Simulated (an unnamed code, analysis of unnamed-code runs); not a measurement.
# V_Cl under the (001) surface of SrClF: energy against depth, part 2 of 2

How does the energy of V_Cl change with depth under the (001) face of SrClF? Model: a cell of 48 host atoms with 1 Cl taken out, a symmetric slab with vacuum.

unnamed code; plane-wave PAW DFT, PBE; a slab with vacuum, neutral defects.

So far. Step 2 (The clean slab): On a dense mesh the slab's energy differs by under 1 meV an atom, so the sampling is kept; the layers are compared at one sampling, where most of this error should cancel, which was not tested. Step 3 (Does the supercell reconstruct?): Atoms end at most 0.01 Å from the small cell's positions, so the small cell's structure is at least a local minimum.

### Step 4. The defect, layer by layer

Level of this step: plane-wave PAW DFT, PBE, periodic cell with vacuum; relaxation of a neutral defect in a slab (unnamed code).

Each layer's defect is relaxed from random displacements. Layer 1 is shown in full.

Contents of layer1_M1.relax/input.yaml:

```yaml
crystal:
  lattice:
    - [8.259254, 0.0, 0.0]
    - [0.0, 8.259254, 0.0]
    - [0.0, 0.0, 25.0]
  atoms:
    - { symbol: Sr, position: [0.5001797, 0.24937361, 0.30046711] }
    - { symbol: Sr, position: [0.2501656, 0.49947362, 0.41431438] }
    - { symbol: Sr, position: [0.49986055, 0.25023038, 0.58531022] }
    - { symbol: Sr, position: [0.2498951, 0.50042768, 0.69905249] }
    - { symbol: Cl, position: [0.2503884, 0.49897604, 0.25323914] }
    - { symbol: Cl, position: [0.49996978, 0.24965442, 0.45875555] }
    - { symbol: Cl, position: [0.25000759, 0.50000481, 0.54088771] }
    - { symbol: Cl, position: [0.49999099, 0.25027794, 0.74638763] }
    - { symbol: F, position: [0.25028764, 0.24943114, 0.35731344] }
    - { symbol: F, position: [0.50012474, 0.49939738, 0.35731649] }
    - { symbol: F, position: [0.2498598, 0.25028567, 0.64227394] }
    - { symbol: F, position: [0.49989544, 0.50034988, 0.6422459] }
    - { symbol: Sr, position: [0.50016267, 0.74929838, 0.30048274] }
    - { symbol: Sr, position: [0.25021433, 0.99953873, 0.4142805] }
    - { symbol: Sr, position: [0.49996188, 0.75026527, 0.58527951] }
    - { symbol: Sr, position: [0.25008233, 1.00035707, 0.69909314] }
    - { symbol: Cl, position: [0.25058533, 0.99889031, 0.25325143] }
    - { symbol: Cl, position: [0.50001683, 0.74983947, 0.45871108] }
    - { symbol: Cl, position: [0.24986439, 0.99989004, 0.54085523] }
    - { symbol: F, position: [0.25021876, 0.7493663, 0.3573416] }
    - { symbol: F, position: [0.50023054, 0.99939749, 0.35728629] }
    - { symbol: F, position: [0.24989307, 0.75029489, 0.6422389] }
    - { symbol: F, position: [0.4999913, 1.00031809, 0.64227766] }
    - { symbol: Sr, position: [1.00014433, 0.24952796, 0.30052339] }
    - { symbol: Sr, position: [0.75008434, 0.49950855, 0.41428202] }
    - { symbol: Sr, position: [0.99991371, 0.25020903, 0.58527485] }
    - { symbol: Sr, position: [0.74984519, 0.50067619, 0.69910449] }
    - { symbol: Cl, position: [0.75034533, 0.49917014, 0.25320895] }
    - { symbol: Cl, position: [1.00005558, 0.24982041, 0.4587454] }
    - { symbol: Cl, position: [0.7498098, 0.49998715, 0.54081703] }
    - { symbol: Cl, position: [0.99964894, 0.24979727, 0.74637943] }
    - { symbol: F, position: [0.75009848, 0.2494573, 0.35733833] }
    - { symbol: F, position: [1.00017221, 0.49942446, 0.35734043] }
    - { symbol: F, position: [0.74987184, 0.25046734, 0.64222164] }
    - { symbol: F, position: [0.99986276, 0.50018219, 0.64229128] }
    - { symbol: Sr, position: [1.00024356, 0.74950351, 0.30050092] }
    - { symbol: Sr, position: [0.7501718, 0.99948521, 0.41425504] }
    - { symbol: Sr, position: [0.99983818, 0.75020463, 0.58531694] }
    - { symbol: Sr, position: [0.75011013, 1.00078895, 0.69910808] }
    - { symbol: Cl, position: [0.75093384, 0.99921102, 0.2532282] }
    - { symbol: Cl, position: [1.00002761, 0.74967528, 0.45873666] }
    - { symbol: Cl, position: [0.74998674, 0.99996483, 0.54081481] }
    - { symbol: Cl, position: [0.99982968, 0.75031604, 0.74632872] }
    - { symbol: F, position: [0.75017694, 0.74937491, 0.35731715] }
    - { symbol: F, position: [1.00024358, 0.99947088, 0.35735929] }
    - { symbol: F, position: [0.74984886, 0.75043135, 0.64226261] }
    - { symbol: F, position: [0.99999925, 1.00029344, 0.64222087] }
basis:
  ecutwfc: 420
  xc_grid: 2
hamiltonian:
  xc: pbe
kpoints:
  mp_grid: { grid: [2, 2, 1] }
magnetization:
  spin_polarized: true
  initial_magnetization: 1
  spin_locking: { lock_magnetization: hard }
scf:
  occupations: { method: fermi_dirac, width: 0.01 }
  max_iter: 80
output:
  forces: true
relax:
  f_tol: 0.03
  max_steps: 90
  random_displacement: { amplitude: 0.05, seed: 9676 }
```

Command:

```sh
$ dft run input.yaml --threads 4 --pin off --max-ram 18841MiB --backend cpu --events-out ev --progress --plain --runs-dir out
```

Numbers of over 12 decimals in the logs are rounded to 6 here.

The program printed:

```text
[...]
Crystal: 47 atoms, lattice volume = 1705.382 Å³
Basis set: ecut = 420 eV, 33323 PW (Γ), exchange–correlation on 120×120×360 points (8 copies of the dense FFT grid, shifted against one another)
Bands: 236, of which v1, the nominal top of the filled ones, is band 189 counted from 1 (188 counted from 0)
Symmetry: 1 space group operations
k-points: 4
[...]
Starting moments: Σ|m| = 1 μB on 47 of 47 sites
[...]
SCF iter   1: F=—  HF=-85954.747403 eV  |F-HF|=—  |Δ(HF+E_count)|=         —  Δρ=2.75e-2 (↑2.62e-2 ↓2.75e-2)  dr2=5.50e1  dr2_m=3.69e-2  M=1.000 μB ∫|m|=1.029 μB  β_m=0.30  ethr=3.10e-3  ⟨swp⟩=13.0  Hψ=12205  notcnv=0  defer=74
[...]
spin=Collinear: Resta preconditioning applied to the charge; magnetization (m = ρ↑ − ρ↓) channel mixes plain (no charge-response kernel on spin).
SCF iter   2: F=—  HF=-85940.976330 eV  |F-HF|=—  |Δ(HF+E_count)|=    1.38e1  Δρ=9.60e-3 (↑8.86e-3 ↓9.60e-3)  dr2=9.70e0  dr2_m=2.11e-2  M=1.000 μB ∫|m|=1.032 μB  β_m=0.38  ethr=3.10e-3  ⟨swp⟩=3.2  Hψ=3675  notcnv=0  defer=322
[...]
SCF iter   9: F=-85939.356324 eV  HF=-85939.356324 eV  |F-HF|=2.71e-8  |Δ(HF+E_count)|=   7.88e-6  Δρ=2.50e-6 (↑2.50e-6 ↓2.35e-6)  dr2=3.27e-7  dr2_m=1.05e-8  M=1.000 μB ∫|m|=1.006 μB  ethr=9.48e-10  ⟨swp⟩=3.5  Hψ=4416  notcnv=0
SCF 1 converged in 9 iterations: F = -85939.356324 eV  dr2 = 3.27e-7
[...]
relax step   1: F+E_penalty+E_count = -85939.35632356 eV  Δ(F+E_penalty+E_count) = +0.000e0 eV  max|allowed force component| = 4.024e-1 eV/Å  Δτ_max = 0.0000 Å  (9 SCF iters, dr2 threshold 2.25e-5 eV, accepted)
[...]
relax step   2: F+E_penalty+E_count = -85939.46068159 eV  Δ(F+E_penalty+E_count) = -1.044e-1 eV  max|allowed force component| = 4.236e-1 eV/Å  Δτ_max = 0.1083 Å  (6 SCF iters, dr2 threshold 1.01e-5 eV, accepted)
[...]
relax step   4: F+E_penalty+E_count = -85939.61040003 eV  Δ(F+E_penalty+E_count) = -3.034e-7 eV  max|allowed force component| = 2.630e-2 eV/Å  Δτ_max = 0.0000 Å  (3 SCF iters, accepted)
SCF converged after 3 iterations
Magnetization: 1.0000 μB (189.0000 up, 188.0000 down)
Absolute magnetization: 1.0053 μB (∫|ρ↑−ρ↓|, with the PAW one-centre terms)
[...]
Per-site moments (μB) at R_I (Å): [(1.116724797134329e-6, 1.033545), (1.2502191067368448e-5, 1.033176), (0.000554725, 1.031138), [... 44 left out ...]
Free energy (F): -85939.610400 eV
[...]
Internal energy: -85939.610400 eV  (E = F + TS)
E sigma→0 (E₀):  -85939.610400 eV
Fermi energy:    3.869891 (↑ 4.288376, ↓ 1.560958) eV
[...]
--- Forces (eV/Å), atoms counted from 1 ---
  atom   1  Sr     0.00735219    -0.00359284     0.00332854
  atom   2  Sr     0.00480643     0.00427619     0.02128609
  [... 1 atom left out ...]
  atom   4  Sr     0.00863548     0.00336291     0.00418691
  [... 3 atoms left out ...]
  atom   8  Cl    -0.00442509     0.00012669     0.00866876
  [... 3 atoms left out ...]
  atom  12  F     -0.00206651     0.00715393     0.00257768
  [... 2 atoms left out ...]
  atom  15  Sr    -0.00155303     0.00122327    -0.01413826
  atom  16  Sr    -0.00227064     0.00616091     0.00274958
  [... 5 atoms left out ...]
  atom  22  F      0.00558462     0.00049317     0.00252405
  atom  23  F      0.00276685    -0.00677898     0.00121788
  [... 3 atoms left out ...]
  atom  27  Sr     0.00579743    -0.00046279     0.00043163
  [... 11 atoms left out ...]
  atom  39  Sr    -0.00215328    -0.00542562    -0.00077951
  [... 6 atoms left out ...]
  atom  46  F     -0.00529693     0.00209874     0.00211891
  [... 1 atom left out ...]
  max |Σ_I F_I| component: 6.94e-5 eV/Å
--- Relaxed structure (4 steps of the walk, 4 accepted, 0 SCFs on fresh bases) ---
  F+E_penalty+E_count = -85939.61040003 eV   max|allowed force component| = 2.630e-2 eV/Å
  atoms:
    - { symbol: Sr, position: [0.499844, 0.250360, 0.300644] }
    - { symbol: Sr, position: [0.250258, 0.500239, 0.414333] }
    [... 1 atom left out ...]
    - { symbol: Sr, position: [0.248377, 0.497483, 0.698997] }
    [... 3 atoms left out ...]
    - { symbol: Cl, position: [0.500882, 0.249332, 0.746160] }
    [... 3 atoms left out ...]
    - { symbol: F, position: [0.500439, 0.499658, 0.643066] }
    [... 2 atoms left out ...]
    - { symbol: Sr, position: [0.500510, 0.749408, 0.586109] }
    - { symbol: Sr, position: [0.248879, 1.000804, 0.698999] }
    [... 5 atoms left out ...]
    - { symbol: F, position: [0.250792, 0.749283, 0.643029] }
    - { symbol: F, position: [0.500437, 0.999105, 0.643068] }
    [... 3 atoms left out ...]
    - { symbol: Sr, position: [0.751882, 0.497701, 0.699050] }
    [... 11 atoms left out ...]
    - { symbol: Sr, position: [0.752320, 1.001306, 0.699050] }
    [... 6 atoms left out ...]
    - { symbol: F, position: [0.750113, 0.749403, 0.643092] }
    [... 1 atom left out ...]
```

The job ended after 3 min (4 threads of Arm Neoverse V2, shared host; peak memory 7.2 GiB; 12 min of CPU time).

Step by step:

```
step  energy less that of the first step (eV)  largest force component (eV/Å)
   1                                   0.0000                          0.4024
   2                                  -0.1044                          0.4236
   3                                  -0.2541                          0.0263
   4                                  -0.2541                          0.0263
```

The atoms that moved most (Å, from the sites as typed, ahead of the random displacement, the mean shift of all atoms taken out):

```
atom      dx      dy      dz  length
Sr27   0.015  -0.024  -0.004   0.029
 Sr4  -0.015  -0.024  -0.004   0.028
 F46   0.000  -0.008   0.018   0.020
 F23   0.002  -0.010   0.017   0.019
 F22   0.005  -0.008   0.017   0.019
Sr15   0.002  -0.007   0.018   0.019
 F34   0.005  -0.009  -0.016   0.018
 F12   0.002  -0.005   0.018   0.018
```

Neighbours of the ideal centre at the end:

```
atom  distance (Å)
Sr16         3.160
Sr39         3.171
 Sr4         3.172
Sr27         3.175
 F23         3.301
 F22         3.301
 F46         3.308
 F12         3.308
```

All relaxations:

```
layer  depth (Å)  moment (μB)    outcome  structures computed  largest displacement from the input (Å)     time
    1       0.00            1  converged                    4                                     0.03    3 min
    2       5.14            1  converged                    4                                     0.05  3.2 min
```

The relaxation ends 5.4 meV an atom lower than the displaced start, with a largest force component of 0.026 eV/Å.

### Step 5. Energies and states

Single points on the relaxed structures give the energies, all at one sampling, and show where the defect's states lie.

Contents of layer2_M1.point.pbe/input.yaml:

```yaml
crystal:
  lattice:
    - [8.259254, 0.0, 0.0]
    - [0.0, 8.259254, 0.0]
    - [0.0, 0.0, 25.0]
  atoms:
    - { symbol: Sr, position: [0.50002389, 0.24946319, 0.3013818] }
    - { symbol: Sr, position: [0.24999004, 0.49947168, 0.41516548] }
    - { symbol: Sr, position: [0.50039822, 0.25003577, 0.58439793] }
[... 11 atom lines left out ...]
    - { symbol: Sr, position: [0.50048135, 0.74928322, 0.58443708] }
[... 10 atom lines left out ...]
    - { symbol: Sr, position: [0.74990083, 0.49942725, 0.41531118] }
    - { symbol: Sr, position: [0.9997188, 0.24996947, 0.58440045] }
[... 10 atom lines left out ...]
    - { symbol: Sr, position: [0.99975819, 0.74933297, 0.58441284] }
[... 7 atom lines left out ...]
    - { symbol: F, position: [0.75013806, 0.74883099, 0.64086184] }
    - { symbol: F, position: [0.99979837, 0.99965533, 0.64145467] }
basis:
  ecutwfc: 420
  xc_grid: 2
hamiltonian:
  xc: pbe
kpoints:
  mp_grid: { grid: [2, 2, 1] }
magnetization:
  spin_polarized: true
  initial_magnetization: 1
  spin_locking: { lock_magnetization: hard }
scf:
  occupations: { method: fermi_dirac, width: 0.01 }
  max_iter: 80
output:
  forces: true
  eigenvalues: true
  eigenstates: { localisation: true }
  populations: true
checkpoint:
  write: "../layer2_M1.point.pbe.run"
  compress: false
  write_wavefunctions: false
  write_every: 100000
```

The program printed:

```text
[...]
Crystal: 47 atoms, lattice volume = 1705.382 Å³
Basis set: ecut = 420 eV, 33323 PW (Γ), exchange–correlation on 120×120×360 points (8 copies of the dense FFT grid, shifted against one another)
Bands: 236, of which v1, the nominal top of the filled ones, is band 189 counted from 1 (188 counted from 0)
Symmetry: 1 space group operations
[...]
k-points: 4
[...]
Starting moments: Σ|m| = 1 μB on 47 of 47 sites
[...]
SCF iter   1: F=—  HF=-85955.072959 eV  |F-HF|=—  |Δ(HF+E_count)|=         —  Δρ=2.75e-2 (↑2.62e-2 ↓2.75e-2)  dr2=5.47e1  dr2_m=3.59e-2  M=1.000 μB ∫|m|=1.018 μB  β_m=0.30  ethr=3.10e-3  ⟨swp⟩=13.6  Hψ=12635  notcnv=0  defer=69
[...]
SCF iter  11: F=-85939.697564 eV  HF=-85939.697564 eV  |F-HF|=7.97e-9  |Δ(HF+E_count)|=   1.54e-8  Δρ=4.44e-7 (↑4.21e-7 ↓4.44e-7)  dr2=8.30e-9  dr2_m=4.83e-11  M=1.000 μB ∫|m|=1.012 μB  ethr=1.21e-11  ⟨swp⟩=5.0  Hψ=5578  notcnv=0
SCF 1 converged in 11 iterations: F = -85939.697564 eV  dr2 = 8.30e-9
[...]
SCF converged after 11 iterations
Stability checked in part: among states of this total moment the steps that led to this state did not find it unstable. No probe was made; neither looks for a lower state of another moment (fixed_total_moment; see scf.lower_state_search)
Magnetization: 1.0000 μB (189.0000 up, 188.0000 down)
Absolute magnetization: 1.0112 μB (∫|ρ↑−ρ↓|, with the PAW one-centre terms)
[...]
Per-site moments (μB) at R_I (Å): [(4.2845237897937393e-5, 1.031919), (0.000145181, 1.033745), (0.014560, 1.030746), [... 44 left out ...]
Free energy (F): -85939.697564 eV
[...]
Internal energy: -85939.697564 eV  (E = F + TS)
E sigma→0 (E₀):  -85939.697564 eV
Fermi energy:    3.813447 (↑ 4.226762, ↓ 1.589945) eV
[...]
--- Forces (eV/Å), atoms counted from 1 ---
  atom   1  Sr     0.00016011     0.00316718    -0.01616645
  atom   2  Sr    -0.00310492     0.00099425    -0.01587007
  atom   3  Sr     0.00297037     0.00132829     0.00438866
  [... 8 atoms left out ...]
  atom  12  F      0.00150817    -0.00000291    -0.00713007
  [... 2 atoms left out ...]
  atom  15  Sr     0.00031805    -0.00217572     0.00160260
  [... 2 atoms left out ...]
  atom  18  Cl     0.00229005    -0.00343419     0.00587011
  [... 7 atoms left out ...]
  atom  26  Sr     0.00236040     0.00249090    -0.01402115
  atom  27  Sr    -0.00147346     0.00326365     0.00339105
  [... 6 atoms left out ...]
  atom  34  F     -0.00002543     0.00159703    -0.00617317
  atom  35  F     -0.00171086    -0.00036526    -0.00642402
  [... 2 atoms left out ...]
  atom  38  Sr    -0.00150826    -0.00355352     0.00216187
  [... 7 atoms left out ...]
  atom  46  F     -0.00065390    -0.00049977    -0.00671335
  [... 1 atom left out ...]
  max |Σ_I F_I| component: 4.48e-6 eV/Å
--- Band table (eV; the first three rows and the last of 8) ---
[...]
[... further k-points left out ...]
--- Löwdin populations: 47 sites ---
  site symbol       q [e]    m [muB]
     0     Sr      8.2861     0.0003
     1     Sr      8.3128     0.0008
     2     Sr      8.3708     0.0855
  [... 8 atoms left out ...]
    11      F      7.7838     0.0054
  [... 2 atoms left out ...]
    14     Sr      8.3707     0.0854
  [... 2 atoms left out ...]
    17     Cl      7.7136     0.0066
  [... 7 atoms left out ...]
    25     Sr      8.3726     0.0814
    26     Sr      8.3707     0.0854
  [... 6 atoms left out ...]
    33      F      7.7838     0.0054
    34      F      7.7838     0.0054
  [... 2 atoms left out ...]
    37     Sr      8.3706     0.0853
  [... 7 atoms left out ...]
    45      F      7.7838     0.0054
  [... 1 atom left out ...]
  spilling = 0.009221 (of n_electrons = 377.000000)
```

Run time: 1.9 min. Hardware: 4 threads; peak memory 7.3 GiB; 7.5 min of CPU time.

From eigenstates.tsv, first k-point; energies on the run's zero. The participation number counts the atoms that a state is spread over, of 47; bands count from 0.

```
spin  band  energy (eV)  occupation  participation  largest share on  share
down   182       -0.979        1.00            3.4              Cl17   0.46
down   183       -0.962        1.00            2.4               Cl5   0.47
down   184       -0.958        1.00            1.9              Cl29   0.71
down   185       -0.952        1.00            4.8              Cl31   0.25
down   186       -0.939        1.00            2.4              Cl20   0.48
down   187       -0.938        1.00            2.4               Cl8   0.47
down   188        4.093        0.00           17.4               Sr3   0.09
down   189        4.942        0.00           12.5              Cl17   0.12
down   190        5.036        0.00           13.1               Cl8   0.12
down   191        5.102        0.00           30.7              Sr14   0.06
down   192        5.486        0.00           32.9              Sr28   0.06
  up   183       -0.962        1.00            2.4               Cl5   0.47
  up   184       -0.958        1.00            1.9              Cl29   0.71
  up   185       -0.953        1.00            4.8              Cl31   0.25
  up   186       -0.939        1.00            2.4              Cl20   0.48
  up   187       -0.939        1.00            2.4               Cl8   0.47
  up   188        3.284        1.00           13.4               Sr3   0.11
  up   189        4.919        0.00           12.1              Cl17   0.12
  up   190        4.985        0.00           11.5               Cl8   0.12
  up   191        5.085        0.00           31.3              Sr14   0.05
  up   192        5.473        0.00           34.4              Sr28   0.05
  up   193        5.860        0.00           24.0              Cl19   0.10
```

Under PBE, periodic cell with vacuum at the first k-point of a 2×2×1 Γ-centred mesh, the highest filled state is spin up, spread over 13 of 47 atoms, and the lowest empty one, 0.81 eV above it, is spin down, spread over 17 of 47 atoms.

Löwdin populations of the atoms near the centre, and their excess over far atoms of the same element, which can also hold differences between inequivalent host sites (the log counts sites from 0):

```
atom  distance from the centre (Å)  electrons  excess
Sr15                          3.11      8.371   0.081
Sr38                          3.11      8.371   0.081
 Sr3                          3.11      8.371   0.081
Sr27                          3.12      8.371   0.081
Sr26                          3.14      8.373   0.083
 F46                          3.24      7.784   0.001
 F12                          3.24      7.784   0.001
 F35                          3.24      7.784   0.001
```

The atoms' spheres hold 0.16 of the 1 μB, none over 0.02 μB.

Against the clean slab and Cl (Cl2 molecule):

```
layer  depth (Å)  total moment (μB)  formation energy (eV)  against the deepest layer (eV)
    1       0.00                  1                   4.56                            0.09
    2       5.14                  1                   4.48                            0.00
```

### Step 6. Summary of results

```
highest less deepest of the layers obtained (PBE) : 0.09 eV
layer of the lowest energy (PBE)                  : 2
```

In words: Under PBE V_Cl is 0.09 eV higher in layer 1 than in layer 2, 5.1 Å down, so of the sites run the one at the surface is the less favoured. The clean slab's gap at this sampling is 5.76 eV. Limits: neutral states alone; one site a layer, which need not be the same crystallographic site in every layer, at most four layers; one defect on one side of the slab, 8.3 Å from its images and with no dipole correction; the deepest layer of so thin a slab is not yet bulk, and the thickness was not varied; the in-plane lattice is the database's, not relaxed here; no adsorbates, no temperature.

[Logs are printed without paths, hosts, clocks, repeated set-up lines and the standing remarks that a program may print on its own settings, such as how far it seeks lower states.]

[Hosts, paths, dates, database ids (printed as entryN), source tags and the programs' standing remarks are cut or masked in the printed files.]

[Maps of the electrostatic potential energy from the unnamed code leave out the sawtooth potential of an applied field or a dipole correction, so their vacuum need not be flat.]
